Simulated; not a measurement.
## Liquid Si at 1770 K (162 atoms): a reference run and its variants

Density of this cell: 2.57 g/cm³. The cell holds 162 atoms: 162 Si. Cell: a = 14.325 Å, b = 14.325 Å, c = 14.325 Å, α = 90.0°, β = 90.0°, γ = 90.0°. 162 atoms (162 Si) placed at random at 2.57 g/cm³, melted at 2500 K for 20 ps at fixed volume with the modified Tersoff potential (Kumagai, Izumi, Hara and Sakai, Comput. Mater. Sci. 39, 457 (2007)). Snapshot at the end of a hold of 20 ps at 1770 K and fixed volume. The starting density is a measured one.

Geometry: as built.

Reference run: Kohn-Sham DFT, PBE, PAW (set soft_2), plane waves, cutoff 420 eV, Γ point, gaussian smearing of 0.025 eV.

```
r.m.s. force component                           : 0.7636 eV/Å
pressure                                         : 0.3871 GPa
spacing of highest filled and lowest empty level : 0.0309 eV
SCF cycles                                       : 9
time                                             : 47 s on 8 threads of Intel Xeon at 2.70GHz, shared host
```

Variants, in no order:
A. JTH PAW set (390 eV)
B. k-mesh 2×2×2
C. support functions high
D. cutoff 200 eV
E. functional PBEsol

Q: Order the variants from the smallest to the largest r.m.s. change of the forces.

C, A, E, D, B.

| variant | Δ force, r.m.s. (meV/Å) | share of r.m.s. force (%) |
| --- | --- | --- |
| C. support functions high | 0.108 | 0.0141 |
| A. JTH PAW set (390 eV) | 6.11 | 0.800 |
| E. functional PBEsol | 17.9 | 2.34 |
| D. cutoff 200 eV | 60.5 | 7.92 |
| B. k-mesh 2×2×2 | 123 | 16.0 |

[Logs are printed without paths, hosts, clocks, repeated set-up lines and the standing remarks that a program may print on its own settings, such as how far it seeks lower states.]

[Hosts, paths, dates, database ids (printed as entryN), source tags and the programs' standing remarks are cut or masked in the printed files.]
